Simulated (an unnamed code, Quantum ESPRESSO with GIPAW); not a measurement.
# Shieldings and field gradients in ZnF2

What would the 19F NMR spectrum of ZnF2 look like, and which site gives which line?

**The experiment to be reproduced.** 19F isotropic shift -200.7 ppm, in “NMR parameters in alkali, alkaline earth and rare earth fluorides from first principle calculations” (2011; arXiv:1105.1645), quoting earlier work. Shifts are on the scales named with the reference lines below.

Method: DFT, PBE, plane-wave PAW (pslibrary 1.0.0 recipes), scalar-relativistic, GIPAW; a patched development version of the program, in Quantum ESPRESSO with GIPAW 8.0dev (patched build).

### 1. The structure

It takes space group P4_2/mnm (No. 136, tetragonal). Conventional cell: a = 4.705 Å, b = 4.705 Å, c = 3.134 Å, α = 90.00°, β = 90.00°, γ = 90.00°. Nearest to Zn lie 6 F at 2.01 to 2.05 Å. F has 3 Zn at 2.01 to 2.05 Å nearest. Farther neighbours and most contacts between anions are not listed.

The cell is an entry of the Crystallography Open Database.

### 2. The SCF step

First the ground state. The response equations take the occupied wavefunctions as exact, so conv_thr is set much tighter than for an energy. No empty states are asked for: the response is solved without them. The mesh has a spacing of 0.34 Å⁻¹ at most. The PAW files were made with ld1.x from the pslibrary 1.0.0 recipes, with GIPAW reconstruction switched on (the recipe of F slightly mended, as the packaged one fails to give a sound file).

scf.in reads:

```
&control
  calculation = 'scf'
  prefix = 'x'
  outdir = './tmp/'
  pseudo_dir = './'
/
&system
  ibrav = 0
  nat = 6
  ntyp = 2
  ecutwfc = 55
  ecutrho = 330
  nbnd = 26
/
&electrons
  conv_thr = 1.0d-10
  mixing_beta = 0.7
  electron_maxstep = 100
/
ATOMIC_SPECIES
  Zn 65.380 Zn.pbe-dn-kjpaw_psl.1.0.0-gipaw.UPF
  F 18.998 F.pbe-n-kjpaw_psl.1.0.0-gipaw.UPF
CELL_PARAMETERS angstrom
  4.70480000 0.00000000 0.00000000
  0.00000000 4.70480000 0.00000000
  0.00000000 0.00000000 3.13380000
ATOMIC_POSITIONS crystal
  Zn 0.50000000 0.50000000 0.50000000
  Zn 0.00000000 0.00000000 0.00000000
  F 0.80240000 0.19760000 0.50000000
  F 0.69760000 0.69760000 0.00000000
  F 0.19760000 0.80240000 0.50000000
  F 0.30240000 0.30240000 0.00000000
K_POINTS automatic
  4 4 6 1 1 1
```

Run with:

```console
$ mpirun -np 4 pw.x -nk 4 -in scf.in > scf.out
```

The program printed:

```text
using ibrav=0 with symmetry is DISCOURAGED, use correct ibrav instead

     bravais-lattice index     =            0
     lattice parameter (alat)  =       8.8908  a.u.
     unit-cell volume          =     468.1125 (a.u.)^3
     number of atoms/cell      =            6
     number of atomic types    =            2
     number of electrons       =        52.00
     number of Kohn-Sham states=           26
     kinetic-energy cutoff     =      55.0000  Ry
     charge density cutoff     =     330.0000  Ry
     scf convergence threshold =      1.0E-10
     mixing beta               =       0.7000
     number of iterations used =            8  plain     mixing
     Exchange-correlation= SLA-PW-PBX-PBC
                           (   1   4   3   4   0   0   0)
[...]
Zn               12.00    65.38000     Zn( 1.00)
     F                 7.00    18.99800     F ( 1.00)

     16 Sym. Ops., with inversion, found ( 8 have fractional translation)
[...]
number of k points=     9
[...]
Dense  grid:    47287 G-vectors     FFT dimensions: (  54,  54,  36)

     Smooth grid:    25659 G-vectors     FFT dimensions: (  48,  48,  30)

     Check: negative core charge=   -0.000002

     Initial potential from superposition of free atoms

     starting charge      51.9926, renormalised to      52.0000
     Starting wfcs are   34 randomized atomic wfcs

     Self-consistent Calculation

     iteration #  1     ecut=    55.00 Ry     beta= 0.70
     Davidson diagonalization with overlap
     ethr =  1.00E-02,  avg # of iterations =  2.0

     total energy              =    -725.02674602 Ry
     estimated scf accuracy    <       0.56575702 Ry

     iteration #  2     ecut=    55.00 Ry     beta= 0.70
     Davidson diagonalization with overlap
     ethr =  1.09E-03,  avg # of iterations =  3.9

     total energy              =    -725.21483516 Ry
     estimated scf accuracy    <       0.33535670 Ry

     iteration #  3     ecut=    55.00 Ry     beta= 0.70
     Davidson diagonalization with overlap
     ethr =  6.45E-04,  avg # of iterations =  2.0

     total energy              =    -725.27159372 Ry
     estimated scf accuracy    <       0.00460124 Ry

[...]
total energy              =    -725.27443219 Ry
[...]
iteration # 10     ecut=    55.00 Ry     beta= 0.70
     Davidson diagonalization with overlap
     ethr =  5.49E-11,  avg # of iterations =  2.0

     total energy              =    -725.27443219 Ry
     estimated scf accuracy    <          7.4E-10 Ry

     iteration # 11     ecut=    55.00 Ry     beta= 0.70
     Davidson diagonalization with overlap
     ethr =  1.42E-12,  avg # of iterations =  3.9

     End of self-consistent calculation
     [one-electron energies left out]

!    total energy              =    -725.27443219 Ry
     total all-electron energy =     -7983.719380 Ry
     estimated scf accuracy    <          8.8E-11 Ry

     The total energy is the sum of the following terms:
     one-electron contribution =    -229.74278151 Ry
     hartree contribution      =     166.37686692 Ry
     xc contribution           =    -133.18720735 Ry
     ewald contribution        =    -293.25649456 Ry
     one-center paw contrib.   =    -235.46481570 Ry

     convergence has been achieved in  11 iterations
[...]
JOB DONE.
```

It converged in 11 cycles to an estimated accuracy of 9e-11 Ry, on 9 irreducible k-points.

### 3. Shieldings

The job finds the current that a weak uniform field induces (applied as a long wave, q_gipaw) and the field that this current makes at each nucleus. On atoms with p or d valence electrons much of the paramagnetic part arises close to the nucleus, where the PAW partial waves rebuild the true states. pawproj makes the reconstruction use the PAW data sets' own projectors.

nmr.in reads:

```
&inputgipaw
  job = 'nmr'
  prefix = 'x'
  tmp_dir = './tmp/'
  restart_mode = 'from_scratch'
  verbosity = 'low'
  q_gipaw = 0.01
  spline_ps = .true.
  conv_threshold = 1.0d-14
  use_nmr_macroscopic_shape = .false.
  pawproj(1) = .true.
  pawproj(2) = .true.
/
```

Run with:

```console
$ mpirun -np 4 gipaw.x -in nmr.in > nmr.out
```

The program printed:

```text
[banner, memory and clock lines left out]
[a note of our patched build left out]

     Parallelizing q-star over 1 images

     IMPORTANT: XC functional enforced from input :
     Exchange-correlation= PBE
                           (   1   4   3   4   0   0   0)
     Any further DFT definition will be discarded
     Please, verify this is what you really want

     Check: negative core charge=   -0.000002
[...]
alpha_pv=     43.5246 eV

     spline_ps is .false., expect some extrapolation errors

     q-space interpolation up to    66.00 Rydberg

     GIPAW job: nmr
     NMR macroscopic correction: no
[...]
Computing the magnetic susceptibility     isolve=0    ethr=  0.1000E-13
     Starting from scratch
     k-point #    1 of     9      pool #  1
[...]
End of magnetic susceptibility calculation

     f-sum rule (1st term):
           -34.0151          0.0000          0.0000
             0.0000        -34.0151          0.0000
             0.0000          0.0000        -34.0484

     f-sum rule (2nd term):
            -1.5156          0.0000          0.0000
             0.0000         -1.5156          0.0000
             0.0000          0.0000         -1.4814

     f-sum rule (should be   -35.5213):
           -35.5307          0.0000          0.0000
             0.0000        -35.5307          0.0000
             0.0000          0.0000        -35.5299

[... susceptibilities left out ...]
     Contributions to the NMR chemical shifts: -------------------------------

     Macroscopic shape contribution in ppm:                    0.00
             0.0000          0.0000          0.0000
             0.0000          0.0000          0.0000
             0.0000          0.0000          0.0000

     Core contribution in ppm:

     Atom  1  Zn  pos: (  0.500000  0.500000  0.333043)  core sigma:        2275.73
     Atom  2  Zn  pos: (  0.000000  0.000000  0.000000)  core sigma:        2275.73
     Atom  3  F   pos: (  0.802400  0.197600  0.333043)  core sigma:         306.42
     Atom  4  F   pos: (  0.697600  0.697600  0.000000)  core sigma:         306.42
     Atom  5  F   pos: (  0.197600  0.802400  0.333043)  core sigma:         306.42
     Atom  6  F   pos: (  0.302400  0.302400  0.000000)  core sigma:         306.42

     Bare contribution in ppm:

     Atom  1  Zn  pos: (  0.500000  0.500000  0.333043)  bare sigma:          37.92
[...]
Atom  2  Zn  pos: (  0.000000  0.000000  0.000000)  bare sigma:          37.92
[...]
Atom  3  F   pos: (  0.802400  0.197600  0.333043)  bare sigma:          98.15
[...]
Atom  4  F   pos: (  0.697600  0.697600  0.000000)  bare sigma:          98.15
[...]
Atom  5  F   pos: (  0.197600  0.802400  0.333043)  bare sigma:          98.15
[...]
Atom  6  F   pos: (  0.302400  0.302400  0.000000)  bare sigma:          98.15
[...]
Diamagnetic contribution in ppm:

     Atom  1  Zn  pos: (  0.500000  0.500000  0.333043)  dia sigma:         216.15
[...]
Atom  2  Zn  pos: (  0.000000  0.000000  0.000000)  dia sigma:         216.15
[...]
Atom  3  F   pos: (  0.802400  0.197600  0.333043)  dia sigma:          42.98
[...]
Atom  4  F   pos: (  0.697600  0.697600  0.000000)  dia sigma:          42.98
[...]
Atom  5  F   pos: (  0.197600  0.802400  0.333043)  dia sigma:          42.98
[...]
Atom  6  F   pos: (  0.302400  0.302400  0.000000)  dia sigma:          42.98
[...]
Paramagnetic contribution in ppm:

     Atom  1  Zn  pos: (  0.500000  0.500000  0.333043)  para sigma:         971.36
[...]
Atom  2  Zn  pos: (  0.000000  0.000000  0.000000)  para sigma:         971.36
[...]
Atom  3  F   pos: (  0.802400  0.197600  0.333043)  para sigma:         227.15
[...]
Atom  4  F   pos: (  0.697600  0.697600  0.000000)  para sigma:         227.15
[...]
Atom  5  F   pos: (  0.197600  0.802400  0.333043)  para sigma:         227.15
[...]
Atom  6  F   pos: (  0.302400  0.302400  0.000000)  para sigma:         227.15
[...]
Paramagnetic US occ-occ contribution in ppm:

     Atom  1  Zn  pos: (  0.500000  0.500000  0.333043)  para_oo sigma:          -7.50
[...]
Atom  2  Zn  pos: (  0.000000  0.000000  0.000000)  para_oo sigma:          -7.50
[...]
Atom  3  F   pos: (  0.802400  0.197600  0.333043)  para_oo sigma:          -2.14
[...]
Atom  4  F   pos: (  0.697600  0.697600  0.000000)  para_oo sigma:          -2.14
[...]
Atom  5  F   pos: (  0.197600  0.802400  0.333043)  para_oo sigma:          -2.14
[...]
Atom  6  F   pos: (  0.302400  0.302400  0.000000)  para_oo sigma:          -2.14
[...]
Paramagnetic US L_R Q_R contribution in ppm:

     Atom  1  Zn  pos: (  0.500000  0.500000  0.333043)  para_lq sigma:       -1667.97
[...]
Atom  2  Zn  pos: (  0.000000  0.000000  0.000000)  para_lq sigma:       -1667.97
[...]
Atom  3  F   pos: (  0.802400  0.197600  0.333043)  para_lq sigma:        -326.73
[...]
Atom  4  F   pos: (  0.697600  0.697600  0.000000)  para_lq sigma:        -326.73
[...]
Atom  5  F   pos: (  0.197600  0.802400  0.333043)  para_lq sigma:        -326.73
[...]
Atom  6  F   pos: (  0.302400  0.302400  0.000000)  para_lq sigma:        -326.73
[...]
Total NMR chemical shifts in ppm: ---------------------------------------
     (adopting the Simpson convention for anisotropy and asymmetry)-----------

     Atom  1  Zn  pos: (  0.500000  0.500000  0.333043)  Total sigma:        1825.69
          1804.5921        -18.9176          0.0000
           -18.9176       1804.5921          0.0000
             0.0000          0.0000       1867.8900

     Zn      1    anisotropy:     63.30    eta:    0.8966
[...]
Atom  2  Zn  pos: (  0.000000  0.000000  0.000000)  Total sigma:        1825.69
[... its tensor is left out ...]
     Atom  3  F   pos: (  0.802400  0.197600  0.333043)  Total sigma:         345.83
           344.3808        -27.7446          0.0000
           -27.7446        344.3808         -0.0000
             0.0000         -0.0000        348.7179

     F       3    anisotropy:    -43.79    eta:    0.8019
[...]
Atom  4  F   pos: (  0.697600  0.697600  0.000000)  Total sigma:         345.83
[... its tensor is left out ...]
     Atom  5  F   pos: (  0.197600  0.802400  0.333043)  Total sigma:         345.83
[... its tensor is left out ...]
     Atom  6  F   pos: (  0.302400  0.302400  0.000000)  Total sigma:         345.83
[... its tensor is left out ...]
```

The f-sum rule is met to 0.0094 of 35.5 (0.03 %). Converged shieldings require that this miss be small, but a small miss does not prove them.

From the symmetric part of each tensor, with principal values σ11 ≤ σ22 ≤ σ33: σ_iso is their mean, the span is σ33 − σ11 and the skew 3(σ_iso − σ22)/span. (gipaw.x prints an anisotropy in another convention.)

| site | atom no. | atoms in cell | σ_iso (ppm) | span (ppm) | skew |
| --- | --- | --- | --- | --- | --- |
| Zn | 1 | 2 | 1826 | 82 | 0.08 |
| F | 3 | 4 | 345.8 | 55.5 | -0.16 |

The macroscopic shape term is switched off. For a spherical sample the valence susceptibility of this run would add about 9 ppm to every site, a rough estimate, since the susceptibility converges slowly and lacks part of the PAW terms. Differences within the crystal don't depend on it, but shieldings of different compounds can't be compared to better than a few ppm without it.

In this run the largest span is that of Zn (site symmetry mmm), with principal values 1786, 1824 and 1868 ppm.

How the isotropic values are made up (ppm). The core part is that of the free atom's core; bare is the current of the smooth valence states; the last two are what the PAW spheres add to the diamagnetic and the paramagnetic current:

| site | core | bare | reconstruction, dia | reconstruction, para |
| --- | --- | --- | --- | --- |
| Zn | 2275.7 | 37.9 | 216.1 | -704.1 |
| F | 306.4 | 98.1 | 43.0 | -101.7 |

### 4. Field gradients

67Zn has a quadrupole moment, which couples to the field gradient and broadens the lines. The gradient is a property of the ground-state density and needs no response; it is taken from a second code that counts the whole PAW charge. C_Q = eQV_zz/h, with Q = 0.122 barn for 67Zn.

This step: DFT, PBE, plane-wave PAW, default files (PAW set soft_2), scalar-relativistic, field gradients (unnamed code), on the same atoms.

The gradients were asked for in a first single point on this cell, whose log ends:

```text
[... set-up, SCF cycles and energies left out ...]
--- PAW observables at the nuclei: V_zz in 10²¹ V/m², potentials from the cell's mean, atoms counted from 1 ---
  atom   1  Zn V_zz =    +2.166157   η = 0.1662   by run symmetry: allowed   C_q = +6.3900 MHz
  atom   2  Zn V_zz =    +2.166157   η = 0.1662   by run symmetry: allowed   C_q = +6.3900 MHz
  atom   3  F  V_zz =    -8.992959   η = 0.4394   by run symmetry: allowed
  atom   4  F  V_zz =    -8.992959   η = 0.4394   by run symmetry: allowed
  atom   5  F  V_zz =    -8.992959   η = 0.4394   by run symmetry: allowed
  atom   6  F  V_zz =    -8.992959   η = 0.4394   by run symmetry: allowed
[the lines on potentials at the nuclei are left out]
```

Wall time 0.81 s (4 threads of Intel Xeon Platinum 8488C (Sapphire Rapids), shared host); peak memory 0.47 GiB.

The same from gipaw.x, job efg, which warns that it leaves out the neighbours' augmentation charge. V_zz in 10²¹ V/m²:

| site | unnamed code | gipaw.x | η_Q, first | η_Q, second |
| --- | --- | --- | --- | --- |
| Zn | 2.166 | 1.804 | 0.17 | 0.49 |
| F | -8.993 | -11.903 | 0.44 | 0.51 |

Among gradients over 0.05 the ratio is farthest from one on F, by 32 %; the first column is used below.

Among nuclei of half-integer spin the second-order effect is largest for 67Zn on Zn (spin 5/2, C_Q 6.39 MHz): at 9.4 T it moves the centre of gravity of the MAS line by -393 ppm from δ_iso, and by a quarter of that at twice the field, by δ_Q = −(3/40)(C_Q/ν0)²(1 + η²/3)[I(I+1) − 3/4]/[I²(2I−1)²] × 10⁶ ppm with ν0 = 25.1 MHz.

### 5. From shieldings to shifts

A shielding is counted from the bare nucleus and a shift from a reference compound, with the opposite sign. A fitted line does better than one reference, as its slope takes up part of the functional's error.

To turn shieldings into shifts, lines fitted to measured solids are used. 19F: δ = (115.2 − σ) / 1.188, zero at CFCl3, fitted to 6 measured values, from BaF2, CdF2, KF, LiF, MgF2 and NaF, with a scatter of 6.4 ppm r.m.s. (this compound left out) (CaF2 fall off this line, as semilocal functionals put their cations' empty d or f shells too low, and are left out), on σ without the shape term. Kinds of site that fitted badly were split off after the misses were seen, so the scatter is that of the points kept.

Covalently bonded atoms count as neighbours within 1.18 times the sum of their radii. Otherwise a cation's neighbours lie within 1.2 times its shortest bond (1.3 for large cations, each anion's radius taken off where they differ), and an anion's are the cations that count it.

| site | atom no. | atoms in cell | surroundings | bonds (Å) | δ_iso (ppm) | C_Q (MHz) | η_Q |
| --- | --- | --- | --- | --- | --- | --- | --- |
| Zn | 1 | 2 | ZnF6 | 2.01 to 2.05 | - | 6.39 | 0.17 |
| F | 3 | 4 | bound to Zn3 | 2.01 to 2.05 | -194.1 | - | - |

Simulated spectrum, 19F MAS at 40 kHz, 9.4 T (376.7 MHz), lines broadened by 2 ppm; rigid lattice, with dipolar and J couplings left out: a single narrow line at -194.1 ppm.

Simulated spectrum: 67Zn fast MAS, 23.5 T (62.7 MHz), central transition to second order, lines broadened by 3 ppm; the axis counts ppm from the isotropic position of Zn, as −Δσ; rigid lattice, with dipolar and J couplings and satellite transitions left out.

offset (ppm), intensity and a bar:
```
      2.2       0.00 
     -3.3       0.00 
     -8.8       0.01 
    -14.2       0.11 ###
    -19.3       0.55 #################
    -24.7       0.68 ####################
    -30.2       1.00 ##############################
    -35.2       0.68 #####################
    -40.7       0.56 #################
    -46.2       0.50 ###############
    -51.2       0.47 ##############
    -56.7       0.45 #############
    -62.1       0.44 #############
    -67.6       0.44 #############
    -72.7       0.45 ##############
    -78.1       0.48 ##############
    -83.6       0.53 ################
    -88.6       0.67 ####################
    -92.0       0.87 ##########################
    -94.1       0.72 ######################
    -99.6       0.48 ##############
   -104.6       0.29 #########
   -110.1       0.08 ##
   -115.5       0.07 ##
   -121.0       0.07 ##
   -126.0       0.07 ##
   -131.5       0.07 ##
   -137.0       0.06 ##
   -142.0       0.06 ##
   -147.5       0.06 ##
   -153.0       0.06 ##
   -158.0       0.01 
   -163.5       0.00 
   -168.9       0.00 
   -174.0       0.00
```

Most prominent maxima (ppm: height): -30.2: 1.00, -92.0: 0.87.

### 6. Other settings and structures

Each row names what was changed: another mesh tests the sampling of the zone; another functional shows how far the paramagnetic term hangs on the exchange-correlation form; another cutoff tests the basis.

Changes of σ_iso (ppm) against the run above (PBE, cutoffs 55 and 330 Ry, mesh 4×4×6). A run is marked as doubtful where the f-sum miss passes 0.015 electrons, or that much for each three atoms in larger cells (with Tl, Pb, Hg, Bi or Sn a third of that, or a mesh spacing over 0.26 Å⁻¹), or where the susceptibility is unphysically large.

| run | f-sum miss | Zn | F |
| --- | --- | --- | --- |
| mesh 5×5×7 | 0.0099 | -0.1 | -0.5 |
| LDA | 0.0089 | -47.0 | -15.8 |
| cutoffs 40 and 320 Ry (marked) | 0.057 | -0.5 | +0.1 |
| mesh 3×3×4 (coarse on purpose) | 0.018 | +1.2 | +5.1 |
| Wu-Cohen | 0.0090 | -20.6 | -6.5 |
| cutoffs 70 and 420 Ry | 0.0012 | +0.4 | -0.3 |

The largest move is -47.0 ppm, on Zn, from LDA.

### 7. Calculated and measured

| quantity | site | measured | calculated | difference |
| --- | --- | --- | --- | --- |
| 19F isotropic shift (ppm) | F | -200.7 | -194.1 | +6.6 |

### 8. Summary of results

```yaml
19f_shift: -194.1 ppm
67zn_shielding_without_shape_term: 1826 ppm
67zn_size_of_c_q: 6.39 MHz
```

**Reading.** 19F has one site (bound to Zn3), with isotropic shift -194.1 ppm. Verdict on the shifts: 19F good, missed by 6.7 ppm at most, 1.0 times the scatter of its line. Going to mesh 5×5×7 changes no isotropic shielding by more than 0.47 ppm, so the main run is converged in that respect. Going to cutoffs 70 and 420 Ry changes no isotropic shielding by more than 0.41 ppm, so the main run is converged in that respect. The cheaper run with mesh 3×3×4 is off by 5.1 ppm on F. The largest change with the functional is 47.0 ppm in absolute shielding; part of that drops out once each functional has its own reference line. This build of gipaw.x prints that it is not audited and that its numbers are no references by themselves. It also reports spline_ps as false although the input sets it; why was not traced.

[Banner, clock, file and message-heading lines were taken out of the pw.x and gipaw.x logs.]

[Logs are printed without paths, hosts, clocks, repeated set-up lines and the standing remarks that a program may print on its own settings, such as how far it seeks lower states.]

[Hosts, paths, dates, database ids (printed as entryN), source tags and the programs' standing remarks are cut or masked in the printed files.]

[Where no reference line passes its bar on scatter, no shift is given, so a measured shift of this compound may stand uncompared.]
